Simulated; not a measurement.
# Angle-resolved view of the (100) face of bcc Na (8-atom slab), part 2 of 4

Aim: the bands that angle-resolved photoemission would see on the (100) face of bcc Na (8-atom slab), and the vacuum level.

DFT, PBEsol, plane-wave PAW, default files, scalar-relativistic (the session's first sound run).

So far, work function, upper face (eV): step 2 (relaxation) 2.68.

## Step 3: Bands by layer (continued)

A(k,E), top over k along the path and E. Zero: Fermi level.

Ten even steps from '_' (0.00 eV⁻¹) to '@' (2.11 eV⁻¹), each cell a mean:
```
**##%%++====++++++--..______..----------------::::==%%******
****++++++++++++==::........::====--::--------====--==@@##**
####******++++--....::::::::::::------::--::::..::--====%%##
@@##****++==::..::::....__....::----------======--::--==**@@
##**==----..::::......::::::......--==----::..::------==++##
::--::::........::::::......::::::..--==--====----====++==::
__..::::......::..................::..--============++--..__
____..::::..........::......::......::::======++++--..______
______..::::........__......__........::--==--::..__________
________..::::::..................::::::..__________________
____________::::::::::......::::::::::______________________
______________..::::::::::::::::::..________________________
__________________....::::::....____________________________
____________________________________________________________
____________________________________________________________
____________________________________________________________
____________________________________________________________
____________________________________________________________
____________________________________________________________
____________________________________________________________
____________________________________________________________
____________________________________________________________
```
Columns: k along the path (Å⁻¹) from 0 to 2.50; rows upwards: E (eV) from -7.7 to 3.18.

A(k,E), middle over k along the path and E. Zero: Fermi level.

Values in eV⁻¹, 12 rows by 16 columns, each cell a mean:
```
1.39 1.53 0.94 1.09 1.30 0.49 0.14 0.36 0.74 0.64 0.54 0.57 0.61 1.04 1.81 1.39
2.41 1.68 1.62 1.36 0.54 0.26 0.23 0.25 0.68 0.71 0.60 0.56 0.53 0.55 1.40 2.45
2.15 1.50 0.87 0.42 0.33 0.28 0.26 0.27 0.38 0.88 0.72 0.69 0.75 0.88 1.12 2.07
0.47 0.71 0.52 0.36 0.29 0.29 0.29 0.29 0.30 0.47 1.07 1.04 0.99 1.25 1.37 0.50
0.07 0.42 0.65 0.51 0.41 0.35 0.30 0.32 0.39 0.49 0.82 1.40 1.34 0.87 0.17 0.07
0.03 0.05 0.37 0.69 0.51 0.52 0.52 0.53 0.49 0.64 0.58 0.18 0.12 0.07 0.04 0.03
0.02 0.02 0.04 0.21 0.62 0.71 0.70 0.71 0.68 0.37 0.06 0.04 0.03 0.03 0.02 0.02
0.01 0.01 0.02 0.03 0.05 0.13 0.21 0.17 0.07 0.03 0.02 0.02 0.02 0.01 0.01 0.01
0.01 0.01 0.01 0.01 0.02 0.02 0.02 0.02 0.02 0.01 0.01 0.01 0.01 0.01 0.01 0.01
0.01 0.01 0.01 0.01 0.01 0.01 0.01 0.01 0.01 0.01 0.01 0.01 0.01 0.01 0.01 0.01
0.01 0.01 0.01 0.01 0.01 0.01 0.01 0.01 0.01 0.01 0.01 0.01 0.00 0.01 0.01 0.01
0.00 0.00 0.00 0.00 0.00 0.00 0.00 0.00 0.00 0.00 0.00 0.00 0.00 0.00 0.00 0.00
```
Columns: k along the path (Å⁻¹) from 0 to 2.50; rows upwards: E (eV) from -7.7 to 3.18.

Peaks of A(k,E) at the labelled points: for each region the eleven nearest the zero at most, each over 6 % of that point's highest, and the highest may be left out; weight and spread sum the levels within three half widths or 0.3 eV, so near peaks share levels. Peaks of the spectral function, the first 40 of 62 rows:

| point | weight on | E (eV) | A (1/eV) | weight near the peak | rms spread of levels (eV) |
| --- | --- | --- | --- | --- | --- |
| M | total | 0.8 | 6.316 | 6 | 0.184 |
| M | total | 1.2 | 8.345 | 10 | 0.293 |
| M | total | 1.52 | 10.28 | 6 | 0.149 |
| M | total | 2.08 | 7.471 | 4 | 0.091 |
| M | total | 2.16 | 7.425 | 4 | 0.091 |
| M | total | 2.66 | 5.835 | 6 | 0.344 |
| M | total | 3.06 | 5.48 | 4 | 0.203 |
| M | top | 1.06 | 1.988 | 1.757 | 0.263 |
| M | top | 1.52 | 2.926 | 1.493 | 0.125 |
| M | top | 2.08 | 1.987 | 1.045 | 0.091 |
| M | top | 2.66 | 1.776 | 1.707 | 0.335 |
| M | top | 3.06 | 1.587 | 1.191 | 0.203 |
| M | middle | 0.78 | 2.961 | 2.593 | 0.208 |
| M | middle | 1.22 | 3.455 | 2.591 | 0.19 |
| M | middle | 1.52 | 3.165 | 2.233 | 0.161 |
| M | middle | 2.08 | 2.958 | 1.626 | 0.091 |
| M | middle | 2.66 | 1.683 | 1.8 | 0.346 |
| M | middle | 3.06 | 1.368 | 1.042 | 0.203 |
| Γ | total | -3.08 | 2.663 | 2 | 0.149 |
| Γ | total | -2.82 | 2.752 | 2 | 0.149 |
| Γ | total | -2.24 | 2.452 | 1 | 0 |
| Γ | total | -1.52 | 2.348 | 1 | 0 |
| Γ | total | -0.68 | 2.308 | 1 | 0 |
| Γ | total | 0.22 | 2.302 | 1 | 0 |
| Γ | total | 1.1 | 2.313 | 1 | 0 |
| Γ | total | 2.02 | 2.537 | 2 | 0.189 |
| Γ | total | 2.38 | 2.526 | 2 | 0.189 |
| Γ | top | -2.8 | 0.772 | 0.444 | 0.137 |
| Γ | top | -2.24 | 0.756 | 0.315 | 0 |
| Γ | top | -1.52 | 0.625 | 0.263 | 0 |
| Γ | top | -0.68 | 0.675 | 0.292 | 0 |
| Γ | top | 0.22 | 0.784 | 0.345 | 0 |
| Γ | top | 1.1 | 0.723 | 0.315 | 0 |
| Γ | top | 2.02 | 0.726 | 0.45 | 0.177 |
| Γ | top | 2.38 | 0.429 | 0.45 | 0.177 |
| Γ | middle | -3.1 | 1.313 | 0.745 | 0.128 |
| Γ | middle | -2.24 | 0.851 | 0.353 | 0 |
| Γ | middle | -1.52 | 0.848 | 0.368 | 0 |
| Γ | middle | -0.68 | 0.548 | 0.231 | 0 |
| Γ | middle | 0.22 | 0.615 | 0.27 | 0 |

The DOS has structure finer than the step of the table below, so its rows give means over 1 eV, whole bins alone (the curve runs from -27.2 to 3.58 eV). Peaks (eV: height): total -24.8: 130; Na 3s -1.4: 3.24, -0.7: 4.03, -0.1: 4.09, 0.5: 3.68; Na 2p -24.8: 130.

* holds the states left over by the projection beside any projected weight of its own. DOS against E, zero at the Fermi level; means over each step; values in states/eV/cell:

| E (eV) | total | Na 3s | Na 3p* | Na 2p |
| --- | --- | --- | --- | --- |
| -26 | 0.152 | 4.7e-5 | 0 | 0.152 |
| -25 | 47.7 | 0.0207 | 0 | 47.7 |
| -24 | 0.144 | 5.8e-5 | 0 | 0.144 |
| -23 | 0 | 0 | 0 | 0 |
| -22 | 0 | 0 | 0 | 0 |
| -21 | 0 | 0 | 0 | 0 |
| -20 | 0 | 0 | 0 | 0 |
| -19 | 0 | 0 | 0 | 0 |
| -18 | 0 | 0 | 0 | 0 |
| -17 | 0 | 0 | 0 | 0 |
| -16 | 0 | 0 | 0 | 0 |
| -15 | 0 | 0 | 0 | 0 |
| -14 | 0 | 0 | 0 | 0 |
| -13 | 0 | 0 | 0 | 0 |
| -12 | 0 | 0 | 0 | 0 |
| -11 | 0 | 0 | 0 | 0 |
| -10 | 0 | 0 | 0 | 0 |
| -9 | 0 | 0 | 0 | 0 |
| -8 | 0 | 0 | 0 | 0 |
| -7 | 0 | 0 | 0 | 0 |
| -6 | 0 | 0 | 0 | 0 |
| -5 | 0 | 0 | 0 | 0 |
| -4 | 0 | 2.0e-5 | 0 | 0 |
| -3 | 0.674 | 0.671 | 0.00259 | 0 |
| -2 | 2.14 | 2.12 | 0.0247 | 0 |
| -1 | 3.24 | 3.12 | 0.117 | 0 |
| 0 | 4.09 | 3.48 | 0.610 | 0 |
| 1 | 5.15 | 2.65 | 2.50 | 0 |
| 2 | 5.96 | 1.61 | 4.35 | 0 |
| 3 | 6.88 | 0.791 | 6.09 | 0 |

Sums over each group's atoms; a table of it gives point samples, which can step over narrow peaks. The DOS of the group by E, zero at the Fermi level; 7 of 10 lines; values in states/eV:

```
E (eV)  other layers: Na 3s  middle: Na 3s  layer 1: Na 3s  layer 2: Na 3s  layer 3: Na 3s  layer 1: Na 2p  layer 2: Na 2p
    -4                    0              0               0               0               0               0               0
    -2                0.837          0.550           0.227           0.359           0.250               0               0
     0                 1.47          0.857           0.579           0.415           0.472               0               0
     2                0.674          0.463           0.232           0.225           0.217               0               0
```

Simulated valence spectra by photon energy, shown to 13 eV, since a deeper line would dwarf them at some energies; the 100 % can be that line's tail at the edge; this run's widths, added to any smearing of the DOS itself: Gaussian 0.2 eV, Lorentzian 0.1 eV plus 0.08 an eV of depth. Intensity against binding energy, zero at the Fermi level; values in % of the maximum within 13 eV:

```
binding energy (eV)  21.2 eV  150 eV  1486.7 eV  5414.7 eV  5950 eV
                 -1     1.74    20.3       3.89       2.22     2.18
                  0     60.4    68.4       61.1       60.3     60.2
                  1     84.6    87.6       86.4       86.3     86.3
                  2     58.1    68.6       61.0       60.2     60.1
                  3     18.5    40.1       21.9       20.0     19.9
                  4     1.74    30.3       5.10       2.52     2.45
                  5    0.699    32.5       4.39       1.52     1.44
                  6    0.391    35.7       4.48       1.29     1.20
                  7    0.252    39.6       4.80       1.25     1.15
                  8    0.177    44.4       5.28       1.29     1.18
                  9    0.131    50.0       5.89       1.39     1.26
                 10    0.101    56.9       6.66       1.53     1.38
                 11   0.0807    65.2       7.61       1.72     1.55
                 12        -    75.6       8.79       1.97     1.77
```

Maxima picked by a test of local sharpness, so broad peaks and shoulders can be missing; peaks within 0.45 eV of a curve's cut are left out. Valence peaks, by row:

| photon energy (eV) | binding energy (eV) | height (% of the maximum within 13 eV) | main shell | its share (%) |
| --- | --- | --- | --- | --- |
| 21.2 | 0.7 | 99.09 | Na 3s | 98.91 |
| 21.2 | 0.2 | 100 | Na 3s | 97.7 |
| 150 | 24.95 | 11109 | Na 2p | 100 |
| 150 | 0.7 | 99.2 | Na 3s | 76.63 |
| 150 | 0.2 | 100 | Na 3s | 75.96 |
| 1487 | 24.9 | 1285 | Na 2p | 99.99 |
| 1487 | 0.7 | 100 | Na 3s | 97.32 |
| 1487 | 0.2 | 99.68 | Na 3s | 97.2 |
| 5415 | 24.9 | 279.9 | Na 2p | 99.93 |
| 5415 | 0.7 | 100 | Na 3s | 99.42 |
| 5415 | 0.2 | 99.56 | Na 3s | 99.39 |
| 5950 | 24.9 | 250.9 | Na 2p | 99.92 |
| 5950 | 0.7 | 100 | Na 3s | 99.48 |
| 5950 | 0.2 | 99.55 | Na 3s | 99.45 |

The planar mean, electrostatic potential oscillates, so the rows of the table below give means over windows of 2.04 Å about each position, cut where the curve ends. Its maxima inside the range that stand out by 2 % of the span (Å: eV): 7.9: 0.761, 9.8: 0.764, 12.0: 0.830, 14.0: 1.00, 16.0: 0.830, 18.2: 0.764, 20.1: 0.761. Its minima: 6.7: -3.39, 8.7: -3.24, 10.8: -3.23, 13.0: -3.24, 15.0: -3.24, 17.2: -3.23, 19.2: -3.24, 21.3: -3.39.

From the Fermi level. Table of planar mean, electrostatic potential by z; means over each step:

```csv
z (Å),"planar mean, electrostatic potential (eV)"
1.02,2.65
3.06,2.63
5.10,1.97
7.14,-0.970
9.18,-0.895
11.22,-0.867
13.26,-0.791
15.30,-0.843
17.34,-0.889
19.38,-0.897
21.42,-0.823
23.46,2.38
25.50,2.64
27.54,2.65
```

Window up to 3.6 eV. Shell moments, by row:

```
element  shell  occupied states an atom  centre of occupied part (eV)  rms width of occupied part (eV)  centre up to the window's top (eV)  rms width up to the window's top (eV)
     Na     3s                   0.9602                        -1.299                            1.476                            -0.07939                                  1.794
     Na     2p                    5.997                        -24.92                           0.2018                              -24.92                                 0.2018
     Na    3p*                  0.04163                       -0.5808                           0.5577                                2.32                                  1.003
```

Recipe: projected DOS times atomic cross section and asymmetry factor (linear light, 10° from the polarisation), occupied states only, Fermi edge at 20 K, a Lorentzian width of 0.1 eV growing by 0.08 eV per eV of binding energy, and a resolution of 0.2 eV. Each atom is damped by exp[−depth/(λ cos θ)], θ = 0° from the normal, λ from the universal curve. Curves are cut 10 eV under the photon energy, above any shell that the free atom's threshold puts out of reach, or at the lower edge of the window: 11.2 eV at 21.2 eV, 27.2 eV at 150 eV, 27.2 eV at 1486.7 eV, 27.2 eV at 5414.7 eV and 27.2 eV at 5950 eV. A star in tables and legends marks shells that hold the states left over by the projection (0.6 % of the filled ones), a stand-in for orbitals that the files don't project on. Matrix elements of the solid and inelastic losses aren't modelled, nor non-dipole terms, which matter above 3 keV.

Share of each shell in the spectrum's area (%), by photon energy:

| shell | 21.2 eV | 150 eV | 1486.7 eV | 5414.7 eV | 5950 eV |
| --- | --- | --- | --- | --- | --- |
| Na 3s | 99.1 | 0.5 | 5.2 | 20.5 | 22.4 |
| Na 2p | 0.0 | 99.5 | 94.8 | 79.5 | 77.6 |

Regions along c: top from 18.2 to 25.2 Å, middle from 10.9 to 17.1 Å.

States with weight above 0.08 nearest the zero at M of the zone, within the window kept, -3.1 to 3.3 eV (levels that the program groups as degenerate share a row):

```
E (eV)  weight, total  weight, top  weight, middle
  0.77           2.00         0.27            1.12
  1.03           2.00         0.62            0.36
  1.21           2.00         0.29            1.11
  1.50           2.00         0.58            0.40
  1.55           2.00         0.62            0.72
  2.04           2.00         0.53            0.87
  2.22           2.00         0.52            0.76
  2.66           2.00         0.63            0.56
  3.07           2.00         0.56            0.49
```

States with weight above 0.08 nearest the zero at Γ of the zone, within the window kept, -3.1 to 3.3 eV (levels that the program groups as degenerate share a row):

```csv
E (eV),"weight, total","weight, top","weight, middle"
-3.10,1.00,0.14,0.57
-2.81,1.00,0.31,0.18
-2.24,1.00,0.32,0.35
-1.53,1.00,0.26,0.37
-0.67,1.00,0.29,0.23
0.23,1.00,0.34,0.27
1.10,1.00,0.32,0.23
2.02,1.00,0.31,0.18
2.40,1.00,0.14,0.10
```

States with weight above 0.08 nearest the zero at X of the zone, within the window kept, -3.1 to 3.3 eV (levels that the program groups as degenerate share a row):

| E (eV) | weight, total | weight, top | weight, middle |
| --- | --- | --- | --- |
| -1.03 | 2.00 | 0.27 | 1.13 |
| -0.74 | 2.00 | 0.61 | 0.36 |
| -0.20 | 2.00 | 0.61 | 0.73 |
| 0.49 | 2.00 | 0.54 | 0.72 |
| 1.35 | 2.00 | 0.62 | 0.42 |
| 2.26 | 2.00 | 0.66 | 0.59 |
| 3.12 | 2.00 | 0.64 | 0.45 |

The largest force component on a free atom is 0.015 eV/Å, so the atoms are at rest for these settings too. The work function differs by 0.04 eV from that of the relaxation's coarser mesh, a measure of the mesh error. At the Fermi level the DOS is 4.33 states/eV a cell.

Cost of the run (SCF, states at listed k-points, fields at the nuclei and DOS, PBEsol, Na, 8 atoms, k-mesh 10×10×1, cutoff 420 eV): 12 s of wall time on 4 threads of Intel Xeon 6975P-C (Granite Rapids), shared host.

[end of part 2 of 4]

[Logs are printed without paths, hosts, clocks, repeated set-up lines and the standing remarks that a program may print on its own settings, such as how far it seeks lower states.]

[Hosts, paths, dates, database ids (printed as entryN), source tags and the programs' standing remarks are cut or masked in the printed files.]

[Maps of the electrostatic potential energy from the program leave out the sawtooth potential of an applied field or a dipole correction, so their vacuum need not be flat; work functions include it.]
